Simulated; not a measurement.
### Liquid aqueous KCl at 333 K (171 atoms): cost and accuracy of settings

The cell holds 171 atoms: 53 O, 106 H, 6 K and 6 Cl. Cell: a = 12.480 Å, b = 12.480 Å, c = 12.480 Å, α = 90.0°, β = 90.0°, γ = 90.0°. 53 H2O, 6 K+, 6 Cl- placed at random, at 1.2 g/cm^3; overlaps pushed apart, then 10 ps at 433 K with Joung-Cheatham ions (J. Phys. Chem. B 112, 9020 (2008)); SPC/E water (Berendsen, Grigera and Straatsma, J. Phys. Chem. 91, 6269 (1987)). Snapshot after 20 ps at 333 K and fixed volume. The density is a measured one.

```yaml
method: Kohn-Sham DFT, PBE, PAW (set soft_2), plane waves (and 4 further levels or steps)
program: unnamed code
settings_of_one_run: cutoff 420 eV, 1×1×1 k-mesh, fixed occupations, threads 8, repeats 1×1×1
cost: 8 runs, 10 min in all on 8 threads of Arm Neoverse V1, shared host (the runs of this entry)
notes: One k-point samples the zone, so gaps and level spacings can miss the band edges. The program’s warnings: xc potential rough in thin density. At 171 atoms the run with support functions low takes roughly 3.5 times the time of plane waves (whose run also made extra analyses, so the like-for-like ratio is larger), in 11 SCF cycles against 9. Between filled and empty levels lie 3.81 eV (at Γ alone); a semilocal functional tends to put such gaps too low. In a disordered cell it changes from sample to sample and from frame to frame. The pressure of -1.5 GPa is that of one thermal frame, in which the classical model’s bond lengths enter as well as the volume, without the kinetic term and with the strain of bonds inside molecules. Only the Γ point is sampled in the main run, in a cell whose shortest periodic width is 12 Å.
free_energy_per_atom: -277.7932 eV/atom
pressure: -1.545 GPa
r_m_s_force_component: 0.527 eV/Å
spacing_of_highest_filled_and_lowest_empty_level: 3.813 eV
wall_time_of_the_8_dft_runs: 10 min
```

Tightening the reference moves its forces by 1.6 % with a cutoff of 600 eV and 0.13 % with the k-mesh 2×2×2, so it isn't converged in the basis. Of the other numerical variants, scf.n_extra_bands = 16 (0.0035 %) stays within 1 % of the reference; support functions low (2.3 %) lies over 1 %. Among the changes of functional, dispersion, potentials or spin set against this reference, functional RPBE moves the forces most, by 62 meV/Å r.m.s. (12 %).

[Logs are printed without paths, hosts, clocks, repeated set-up lines and the standing remarks that a program may print on its own settings, such as how far it seeks lower states.]

[Hosts, paths, dates, database ids (printed as entryN), source tags and the programs' standing remarks are cut or masked in the printed files.]
